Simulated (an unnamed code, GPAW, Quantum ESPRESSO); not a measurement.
# Bands by layer and vacuum level of the (100) face of NaBi (slab Na3Bi2), part 4 of 6

How far below the vacuum do the levels of the (100) face of NaBi (slab Na3Bi2) lie, and where along the normal do they sit? Spin–orbit coupling is left out of the bands unless a step names it.

unnamed code, Quantum ESPRESSO 7.5 and GPAW 26.7.0; DFT, LDA, plane-wave PAW, default files, scalar-relativistic (the session's first sound run).

So far, work function, upper face (eV): step 3 (relaxing the atoms, LDA) 2.66; step 4 (layer-resolved bands, DOS and potential, LDA) 2.64; step 6 (Quantum ESPRESSO: planar potential, LDA JTH, Quantum ESPRESSO) 2.65.

## Step 7: Projected DOS and spectra

Level of this step: DFT, LDA, plane waves, JTH PAW datasets, scalar-relativistic (Quantum ESPRESSO).

projwfc.x splits the states by atom and shell, which the spectra need, since each shell has its own cross section.

Input file projwfc.in:

```
&projwfc
  prefix = 'pes'
  outdir = './tmp'
  filpdos = 'pes'
  ngauss = 0
  degauss = 0.01102
  DeltaE = 0.05
  Emin = -29.2
  Emax = 12.8
/
```

Started as:

```sh
$ OMP_NUM_THREADS=1 mpirun -n 4 projwfc.x -in projwfc.in > projwfc.out
```

Output:

```text
[banner, memory and clock lines left out]
Program PROJWFC v.7.5 starts

          URL

     ./tmp/pes.save/
     file Na.LDA_PW-JTH.UPF: wavefunction(s)  2S 3S 2P 3P renormalized
     file Bi.LDA_PW-JTH.UPF: wavefunction(s)  6S 0S 6P 0P 5D 0D renormalized

     IMPORTANT: XC functional enforced from input :
     Exchange-correlation= PW
                           (   1   4   0   0   0   0   0)
     Any further DFT definition will be discarded
     Please, verify this is what you really want

     negative rho (up, down):  2.564E-04 0.000E+00

     Gaussian broadening (read from input): ngauss,degauss=   0    0.011020

     Calling projwave ....
     one sub-group per band group will be used

     linear algebra parallelized on   4 procs

  Problem Sizes
  natomwfc =           60
  nx       =           30
  nbnd     =           39
  nkstot   =           35
  npwx     =         3276
  nkb      =           60

     Atomic states used for projection
     (read from pseudopotential files):

     state #   1: atom   1 (Na ), wfc  1 (l=0 m= 1)
     state #   2: atom   1 (Na ), wfc  2 (l=0 m= 1)
     state #   3: atom   1 (Na ), wfc  3 (l=1 m= 1)
     state #   4: atom   1 (Na ), wfc  3 (l=1 m= 2)
     state #   5: atom   1 (Na ), wfc  3 (l=1 m= 3)
     state #   6: atom   1 (Na ), wfc  4 (l=1 m= 1)
     state #   7: atom   1 (Na ), wfc  4 (l=1 m= 2)
     state #   8: atom   1 (Na ), wfc  4 (l=1 m= 3)
     state #   9: atom   2 (Bi ), wfc  1 (l=0 m= 1)
     state #  10: atom   2 (Bi ), wfc  2 (l=0 m= 1)
     state #  11: atom   2 (Bi ), wfc  3 (l=1 m= 1)
     state #  12: atom   2 (Bi ), wfc  3 (l=1 m= 2)
     state #  13: atom   2 (Bi ), wfc  3 (l=1 m= 3)
     state #  14: atom   2 (Bi ), wfc  4 (l=1 m= 1)
     state #  15: atom   2 (Bi ), wfc  4 (l=1 m= 2)
     state #  16: atom   2 (Bi ), wfc  4 (l=1 m= 3)
     state #  17: atom   2 (Bi ), wfc  5 (l=2 m= 1)
     state #  18: atom   2 (Bi ), wfc  5 (l=2 m= 2)
     state #  19: atom   2 (Bi ), wfc  5 (l=2 m= 3)
     state #  20: atom   2 (Bi ), wfc  5 (l=2 m= 4)
     state #  21: atom   2 (Bi ), wfc  5 (l=2 m= 5)
     state #  22: atom   2 (Bi ), wfc  6 (l=2 m= 1)
     state #  23: atom   2 (Bi ), wfc  6 (l=2 m= 2)
     state #  24: atom   2 (Bi ), wfc  6 (l=2 m= 3)
[...]
state #  27: atom   3 (Na ), wfc  1 (l=0 m= 1)
     state #  28: atom   3 (Na ), wfc  2 (l=0 m= 1)
     state #  29: atom   3 (Na ), wfc  3 (l=1 m= 1)
     state #  30: atom   3 (Na ), wfc  3 (l=1 m= 2)
     state #  31: atom   3 (Na ), wfc  3 (l=1 m= 3)
     state #  32: atom   3 (Na ), wfc  4 (l=1 m= 1)
     state #  33: atom   3 (Na ), wfc  4 (l=1 m= 2)
     state #  34: atom   3 (Na ), wfc  4 (l=1 m= 3)
[...]
state #  45: atom   4 (Bi ), wfc  5 (l=2 m= 3)
     state #  46: atom   4 (Bi ), wfc  5 (l=2 m= 4)
     state #  47: atom   4 (Bi ), wfc  5 (l=2 m= 5)
     state #  48: atom   4 (Bi ), wfc  6 (l=2 m= 1)
     state #  49: atom   4 (Bi ), wfc  6 (l=2 m= 2)
     state #  50: atom   4 (Bi ), wfc  6 (l=2 m= 3)
     state #  51: atom   4 (Bi ), wfc  6 (l=2 m= 4)
     state #  52: atom   4 (Bi ), wfc  6 (l=2 m= 5)
     state #  53: atom   5 (Na ), wfc  1 (l=0 m= 1)
     state #  54: atom   5 (Na ), wfc  2 (l=0 m= 1)
     state #  55: atom   5 (Na ), wfc  3 (l=1 m= 1)
     state #  56: atom   5 (Na ), wfc  3 (l=1 m= 2)
     state #  57: atom   5 (Na ), wfc  3 (l=1 m= 3)
     state #  58: atom   5 (Na ), wfc  4 (l=1 m= 1)
     state #  59: atom   5 (Na ), wfc  4 (l=1 m= 2)
     state #  60: atom   5 (Na ), wfc  4 (l=1 m= 3)

 k =   0.0000000000  0.0000000000  0.0000000000
==== e(   1) =   -51.73632 eV ====
     psi = 0.490*[#   1]+0.490*[#  53]+0.005*[#  28]+0.003*[#  22]+0.003*[#  48]
          +0.002*[#  25]+0.002*[#  51]
    |psi|^2 = 1.000
==== e(   2) =   -51.73632 eV ====
     psi = 0.476*[#   1]+0.476*[#  53]+0.027*[#  32]+0.004*[#  14]+0.004*[#  40]
          +0.003*[#  25]+0.003*[#  51]+0.001*[#  22]+0.001*[#  48]+0.001*[#  10]

    |psi|^2 = 1.000
==== e(   3) =   -51.34313 eV ====
     psi = 0.951*[#  27]+0.009*[#   6]+0.009*[#  58]+0.004*[#  14]+0.004*[#  40]
          +0.003*[#  25]+0.003*[#  51]+0.003*[#   2]+0.003*[#  54]+0.003*[#  10]
          +0.003*[#  36]+0.002*[#  22]+0.002*[#  48]+0.001*[#  11]+0.001*[#  37]

    |psi|^2 = 1.000
==== e(   4) =   -24.27685 eV ====
     psi = 0.491*[#   3]+0.491*[#  55]+0.012*[#  29]+0.002*[#  32]
    |psi|^2 = 1.000
==== e(   5) =   -24.27192 eV ====
     psi = 0.492*[#   3]+0.492*[#  55]+0.003*[#  10]+0.003*[#  22]+0.003*[#  36]
          +0.003*[#  48]+0.001*[#  28]
    |psi|^2 = 1.000
==== e(   6) =   -24.20942 eV ====
     psi = 0.498*[#   4]+0.498*[#  56]+0.001*[#   7]+0.001*[#  59]
    |psi|^2 = 1.000
==== e(   7) =   -24.20932 eV ====
     psi = 0.498*[#   4]+0.498*[#  56]+0.001*[#   7]+0.001*[#  59]
    |psi|^2 = 1.000
==== e(   8) =   -24.20459 eV ====
     psi = 0.498*[#   5]+0.498*[#  57]
    |psi|^2 = 1.000
==== e(   9) =   -24.20450 eV ====
     psi = 0.495*[#   5]+0.495*[#  57]+0.003*[#  24]+0.003*[#  50]+0.001*[#  13]
          +0.001*[#  39]
    |psi|^2 = 1.000
==== e(  10) =   -23.87083 eV ====
     psi = 0.971*[#  29]+0.007*[#   3]+0.007*[#  55]+0.002*[#  10]+0.002*[#  22]
          +0.002*[#  36]+0.002*[#  48]+0.001*[#   2]+0.001*[#   6]+0.001*[#  54]
          +0.001*[#  58]
    |psi|^2 = 1.000
==== e(  11) =   -23.82941 eV ====
     psi = 0.984*[#  31]+0.005*[#  24]+0.005*[#  50]
    |psi|^2 = 1.000
==== e(  12) =   -23.81931 eV ====
     psi = 0.996*[#  30]+0.003*[#  33]
    |psi|^2 = 1.000
==== e(  13) =   -21.64758 eV ====
     psi = 0.322*[#  17]+0.322*[#  43]+0.172*[#  20]+0.172*[#  46]+0.004*[#  14]
          +0.004*[#  40]
    |psi|^2 = 1.000
==== e(  14) =   -21.58551 eV ====
     psi = 0.329*[#  20]+0.329*[#  46]+0.161*[#  17]+0.161*[#  43]+0.008*[#  10]
          +0.008*[#  36]+0.001*[#   6]+0.001*[#  14]+0.001*[#  40]+0.001*[#  58]

    |psi|^2 = 1.000
==== e(  15) =   -21.50853 eV ====
     psi = 0.493*[#  18]+0.493*[#  44]+0.004*[#  15]+0.004*[#  41]+0.003*[#  23]
          +0.003*[#  49]
    |psi|^2 = 1.000
==== e(  16) =   -21.46977 eV ====
     psi = 0.496*[#  18]+0.496*[#  44]+0.004*[#  15]+0.004*[#  41]
    |psi|^2 = 1.000
[...]
psi = 0.499*[#  19]+0.499*[#  45]
[...]
psi = 0.316*[#  20]+0.316*[#  46]+0.163*[#  17]+0.163*[#  43]+0.008*[#  14]
          +0.008*[#  40]+0.006*[#  25]+0.006*[#  51]+0.005*[#  10]+0.005*[#  36]
          +0.002*[#  22]+0.002*[#  48]
[...]
psi = 0.500*[#  21]+0.500*[#  47]
[...]
psi = 0.498*[#  19]+0.498*[#  45]+0.002*[#   8]+0.002*[#  60]
[...]
psi = 0.500*[#  21]+0.500*[#  47]
[...]
+0.001*[#  24]+0.001*[#  50]
[...]
+0.015*[#  34]+0.005*[#  13]+0.005*[#  39]+0.001*[#  27]
[...]
+0.002*[#  10]+0.002*[#  36]+0.001*[#   8]+0.001*[#  60]
[...]
+0.002*[#  25]+0.002*[#  51]+0.001*[#   1]+0.001*[#  53]
[...]
+0.010*[#  54]+0.005*[#  25]+0.005*[#  51]+0.002*[#  27]
[...]
+0.008*[#  37]+0.007*[#  25]+0.007*[#  51]+0.003*[#  27]
[...]
+0.003*[#  27]+0.001*[#  24]+0.001*[#  50]+0.001*[#  34]
[...]
+0.002*[#  25]+0.002*[#  51]+0.002*[#   1]+0.002*[#  53]
[...]
k =   0.0000000000  0.2623618223  0.0000000000
[...]
psi = 0.491*[#   3]+0.491*[#  55]+0.012*[#  29]+0.001*[#  32]
[...]
psi = 0.497*[#   3]+0.497*[#  55]+0.001*[#  28]
[...]
psi = 0.979*[#  29]+0.006*[#   3]+0.006*[#  55]
[...]
+0.005*[#  54]+0.004*[#  11]+0.004*[#  37]
[...]
+0.002*[#  22]+0.002*[#  48]+0.002*[#  60]
[...]
k =   0.0000000000 -0.3498157630  0.0000000000
[...]
psi = 0.498*[#   3]+0.498*[#  55]+0.001*[#  28]
[...]
psi = 0.981*[#  29]+0.006*[#   3]+0.006*[#  55]
[...]
k =   0.0833333333  0.0000000000  0.0000000000
[...]
k =   0.0833333333  0.0874539408  0.0000000000
[...]
psi = 0.985*[#  31]+0.004*[#  24]+0.004*[#  50]
[...]
k =   0.0833333333  0.1749078815  0.0000000000
[...]
k =   0.0833333333  0.2623618223  0.0000000000
[...]
psi = 0.497*[#   3]+0.497*[#  55]+0.001*[#  28]
[...]
psi = 0.979*[#  29]+0.006*[#   3]+0.006*[#  55]
[...]
k =   0.0833333333 -0.3498157630  0.0000000000
[...]
psi = 0.498*[#   3]+0.498*[#  55]+0.001*[#  28]
[...]
psi = 0.981*[#  29]+0.006*[#   3]+0.006*[#  55]
[...]
k =   0.1666666667  0.0000000000  0.0000000000
[...]
psi = 0.985*[#  31]+0.004*[#  24]+0.004*[#  50]+0.002*[#  34]
[...]
psi = 0.498*[#  21]+0.498*[#  47]+0.001*[#  16]+0.001*[#  42]
[...]
psi = 0.498*[#  19]+0.498*[#  45]+0.001*[#   8]+0.001*[#  60]
[...]
+0.025*[#   7]+0.025*[#  59]+0.019*[#   6]+0.019
[... cut ...]
]+0.009*[#  51]+0.004*[#  23]+0.004*[#  49]
[...]
k =   0.3333333333 -0.3498157630  0.0000000000
[...]
psi = 0.496*[#   4]+0.496*[#  56]+0.002*[#  24]+0.002*[#  50]
[...]
+0.001*[#  36]
[...]
psi = 0.498*[#   5]+0.498*[#  57]
[...]
+0.001*[#  32]
[...]
psi = 0.987*[#  30]+0.003*[#  24]+0.003*[#  50]
[...]
psi = 0.985*[#  31]+0.004*[#  23]+0.004*[#  49]
[...]
+0.002*[#  36]
[...]
psi = 0.497*[#  21]+0.497*[#  47]+0.001*[#  19]+0.001*[#  45]
[...]
psi = 0.499*[#  21]+0.499*[#  47]
[...]
psi = 0.497*[#  19]+0.497*[#  45]+0.002*[#  21]+0.002*[#  47]
[...]
psi = 0.498*[#  19]+0.498*[#  45]
[...]
+0.002*[#  41]
[...]
+0.004*[#  23]+0.004*[#  49]
[...]
+0.002*[#  25]+0.002*[#  51]
[...]
+0.006*[#  13]+0.006*[#  39]+0.001*[#  26]+0.001*[#  52]
[...]
+0.005*[#  59]+0.001*[#  27]
[...]
+0.018*[#  52]+0.012*[#  24]+0.012*[#  50]
[...]
+0.002*[#  23]+0.002*[#  49]+0.002*[#  22]+0.002*[#  48]
[...]
+0.001*[#   2]+0.001*[#  54]
[...]
+0.009*[#  12]+0.009*[#  38]+0.001*[#  25]+0.001*[#  51]
[...]
+0.005*[#  35]+0.005*[#  38]+0.005*[#  23]+0.005*[#  49]
[...]
k =   0.4166666667  0.0000000000  0.0000000000
[...]
+0.002*[#  28]+0.002*[#  12]+0.002*[#  38]
[...]
+0.002*[#  41]+0.001*[#  12]+0.001*[#  38]
[...]
+0.001*[#  12]+0.001*[#  38]+0.001*[#  54]
[...]
psi = 0.492*[#   3]+0.492*[#  55]+0.012*[#  29]
[...]
psi = 0.498*[#   3]+0.498*[#  55]
[...]
+0.002*[#  51]+0.001*[#  33]
[...]
psi = 0.495*[#   4]+0.495*[#  56]+0.003*[#  25]+0.003*[#  51]
[...]
+0.002*[#  60]
[...]
+0.002*[#  60]
[...]
+0.001*[#  33]
[...]
psi = 0.983*[#  29]+0.006*[#   3]+0.006*[#  55]
[...]
psi = 0.980*[#  31]+0.007*[#  26]+0.007*[#  52]+0.005*[#  34]
[...]
+0.003*[#  41]+0.002*[#   6]+0.002*[#  58]
[...]
psi = 0.499*[#  21]+0.499*[#  47]
[...]
psi = 0.499*[#  21]+0.499*[#  47]
[...]
psi = 0.500*[#  19]+0.500*[#  45]
[...]
psi = 0.500*[#  19]+0.500*[#  45]
[...]
+0.009*[#  40]+0.006*[#  15]+0.006*[#  41]
[...]
+0.011*[#  51]+0.002*[#  22]+0.002*[#  48]
[...]
+0.002*[#  51]+0.002*[#   2]+0.002*[#  54]+0.001*[#  30]
[...]
+0.009*[#  51]+0.002*[#  27]+0.001*[#  22]+0.001*[#  48]
[...]
+0.001*[#  58]
[...]
+0.004*[#   6]+0.004*[#  58]
    |psi|^2 = 0.996
==== e(  28) =     0.52324 eV ====
     psi = 0.468*[#  13]+0.468*[#  39]+0.018*[#  26]+0.018*[#  52]+0.004*[#  24]
          +0.004*[#  50]+0.003*[#  34]+0.001*[#   8]+0.001*[#  60]
    |psi|^2 = 0.988
==== e(  29) =     1.50691 eV ====
     psi = 0.469*[#  13]+0.469*[#  39]+0.014*[#  26]+0.014*[#  52]+0.005*[#  24]
[...]
|psi|^2 = 0.982
==== e(  30) =     1.57719 eV ====
     psi = 0.216*[#  11]+0.216*[#  37]+0.167*[#   7]+0.167*[#  59]+0.035*[#   9]
[...]
+0.006*[#  51]+0.002*[#  32]
    |psi|^2 = 0.979
==== e(  31) =     2.94923 eV ====
     psi = 0.164*[#   7]+0.164*[#  59]+0.128*[#   2]+0.128*[#  54]+0.070*[#  33]
[...]
+0.003*[#  23]+0.003*[#  28]+0.003*[#  49]+0.001*[#  30]
    |psi|^2 = 0.964
==== e(  32) =     3.55925 eV ====
     psi = 0.189*[#  33]+0.122*[#   6]+0.122*[#  58]+0.115*[#  28]+0.061*[#   2]
          +0.061*[#  54]+0.043*[#   9]+0.043*[#  35]+0.016*[#  11]+0.016*[#  37]
          +0.015*[#   7]+0.015*[#  59]+0.014*[#  12]+0.014*[#  38]+0.006*[#  23]
          +0.006*[#  49]+0.004*[#  22]+0.004*[#  48]+0.003*[#  25]+0.003*[#  51]
          +0.001*[#  10]+0.001*[#  27]+0.001*[#  36]
    |psi|^2 = 0.883
==== e(  33) =     3.99616 eV ====
     psi = 0.160*[#   6]+0.160*[#  58]+0.139*[#   2]+0.139*[#  54]+0.129*[#  11]
          +0.129*[#  37]+0.023*[#  32]+0.012*[#   7]+0.012*[#  59]+0.010*[#  12]
          +0.010*[#  38]+0.006*[#  23]+0.006*[#  49]+0.005*[#  22]+0.005*[#  48]

    |psi|^2 = 0.948
==== e(  34) =     4.51018 eV ====
     psi = 0.094*[#  33]+0.081*[#   7]+0.081*[#  59]+0.078*[#  23]+0.078*[#  49]
          +0.054*[#   2]+0.054*[#  54]+0.054*[#  28]+0.045*[#   6]+0.045*[#  58]
          +0.014*[#  25]+0.014*[#  51]+0.006*[#  11]+0.006*[#  37]+0.002*[#  22]
          +0.002*[#  48]+0.002*[#  15]+0.002*[#  41]+0.001*[#  14]+0.001*[#  40]

    |psi|^2 = 0.716
==== e(  35) =     4.67014 eV ====
     psi = 0.140*[#   7]+0.140*[#  59]+0.084*[#   6]+0.084*[#  58]+0.053*[#  11]
          +0.053*[#  37]+0.043*[#  32]
```

This step gave:

```yaml
share_of_occupied_states_in_no_projected_shell: 0.0011 of the occupied states in the window
dos_at_the_fermi_level: 1.739 states/eV/cell
```

The DOS has structure finer than the step of the table below, so its rows give means over 2 eV, whole bins alone (the curve runs from -27.0 to 3.98 eV). Peaks (eV: height): total -25.0: 42.2, -24.6: 21.2, -22.2: 59.8; Bi 6p -2.6: 2.62, -1.5: 2.41, -0.2: 1.59, 3.3: 1.77; Bi 6s -11.5: 0.992, -10.6: 2.00, -10.2: 1.81, -9.3: 1.24; Na 3p 1.6: 1.25, 2.1: 1.36, 2.8: 1.63, 3.6: 1.87; Na 3s 0.8: 0.582, 1.6: 0.620, 2.1: 0.671, 3.2: 0.967.

DOS against E, zero at the Fermi level; means over each step; 7 of 8 lines; values in states/eV/cell:

```csv
E (eV),total,Bi 6p,Bi 6s,Na 3p,Na 3s,Bi 5d,Na 2p
-26,3.62,0.00265,0.00439,0.00508,0.00147,0.0110,3.60
-24,5.38,0.00471,0.00787,0.00980,0.00249,0.0245,5.33
-22,10.00,9.9e-4,0.0172,0.0118,0.00114,9.81,0
-20,0,0,0,0,0,0,0
-18,0,0,0,0,0,0,0
-16,0,0,0,0,0,0,0
-14,0,0,0,0,0,0,0
-12,0.515,0.0114,0.298,0.154,0.0429,0.00849,0
-10,1.48,0.0459,1.11,0.270,0.0254,0.0314,0
-8,0.00419,8.0e-5,0.00384,1.6e-4,0,1.1e-4,0
-6,0,0,0,0,0,0,0
-4,0.814,0.582,0.0103,0.0896,0.118,0.0132,0
-2,2.69,1.99,0.0837,0.352,0.193,0.0557,0
0,1.93,1.12,0.103,0.387,0.230,0.0539,0
2,3.14,0.803,0.111,1.13,0.606,0.109,0
```

Simulated valence spectra by photon energy, shown to 13 eV, since a deeper line would dwarf them at some energies; the 100 % can be that line's tail at the edge; this run's widths, added to any smearing of the DOS itself: Gaussian 0.2 eV, Lorentzian 0.1 eV plus 0.03 an eV of depth. Intensity against binding energy, zero at the Fermi level; values in % of the maximum within 13 eV:

```csv
binding energy (eV),21.2 eV,100 eV,1486.7 eV,2984.3 eV,9251.7 eV
-1.0,1.21,7.33,3.02,2.66,1.99
-0.5,2.48,8.93,4.50,4.11,3.38
0.0,31.6,40.6,37.1,36.5,35.3
0.5,56.3,71.0,65.6,64.3,60.7
1.0,69.8,82.8,79.1,77.9,74.4
1.5,94.2,89.3,92.7,93.4,93.5
2.0,77.1,71.7,72.4,73.2,73.9
2.5,94.4,93.7,93.8,94.0,92.7
3.0,79.2,74.1,73.8,74.4,74.6
3.5,46.4,51.2,47.1,46.7,45.3
4.0,21.2,28.1,22.4,21.9,20.8
4.5,3.69,13.4,6.55,5.96,4.91
5.0,1.61,12.2,4.89,4.26,3.14
5.5,1.04,12.3,4.61,3.94,2.77
6.0,0.782,12.7,4.67,3.95,2.73
6.5,0.659,13.4,4.91,4.15,2.89
7.0,0.620,14.2,5.33,4.53,3.24
7.5,0.664,15.3,6.01,5.16,3.87
8.0,0.848,16.7,7.21,6.32,5.14
8.5,1.47,19.3,10.1,9.23,8.55
9.0,5.32,29.5,26.0,25.3,28.2
9.5,11.8,45.0,50.7,50.5,59.2
10.0,15.8,56.6,66.3,66.2,78.2
10.5,19.7,71.7,84.8,84.5,99.5
11.0,10.9,56.4,57.0,56.1,64.2
11.5,-,51.2,46.2,44.9,50.5
12.0,-,36.1,21.7,20.1,19.5
12.5,-,32.4,13.8,11.9,9.06
```

Maxima picked by a test of local sharpness, so broad peaks and shoulders can be missing; peaks within 0.45 eV of a curve's cut are left out. Valence peaks, by row:

```csv
photon energy (eV),binding energy (eV),height (% of the maximum within 13 eV),main shell,its share (%)
21.2,10.4,19.92,Bi 6s,84.62
21.2,2.648,100,Bi 6p,97.59
21.2,1.598,96.15,Bi 6p,97.52
21.2,0.2982,62.6,Bi 6p,96.32
100,24.95,11996,Na 2p,98.39
100,22.3,7758,Bi 5d,94.67
100,10.55,71.88,Bi 5d,39.91
100,2.648,100,Bi 6p,47.56
100,1.548,89.79,Bi 6p,50.83
100,1.198,87.91,Bi 5d,43.63
100,0.2982,77.17,Bi 5d,45.5
1487,24.9,537.7,Na 2p,74.23
1487,22.25,5105,Bi 5d,97.99
1487,10.45,85.02,Bi 6s,74.06
1487,2.648,100,Bi 6p,68.92
1487,1.548,93.59,Bi 6p,70.67
1487,0.2982,73.09,Bi 6p,58.26
2984,24.75,230.2,Bi 5d,53.06
2984,22.25,4219,Bi 5d,97.6
2984,10.45,84.78,Bi 6s,78.52
2984,2.648,100,Bi 6p,74.18
2984,1.548,94.5,Bi 6p,75.33
2984,0.2982,71.89,Bi 6p,63.75
9252,22.25,2147,Bi 5d,94.94
9252,10.45,100,Bi 6s,89.83
9252,2.648,98.42,Bi 6p,83.43
9252,1.548,94.95,Bi 6p,82.99
9252,0.2982,68.61,Bi 6p,73.94
```

Spectra as before, but with a recipe of its own (widths, and in some runs the light), which changes peak heights and what is resolved: Gaussian 0.2 eV, Lorentzian 0.1 eV plus 0.03 times the binding energy, unpolarised light, analyser at 60°, emission 45° from the normal, Fermi edge at 300 K; some photon energies differ too.

(Part 4 of 6 ends here.)

[Logs are printed without paths, hosts, clocks, repeated set-up lines and the standing remarks that a program may print on its own settings, such as how far it seeks lower states.]

[Hosts, paths, dates, database ids (printed as entryN), source tags and the programs' standing remarks are cut or masked in the printed files.]

[Maps of the electrostatic potential energy from the unnamed code leave out the sawtooth potential of an applied field or a dipole correction, so their vacuum need not be flat; work functions include it.]
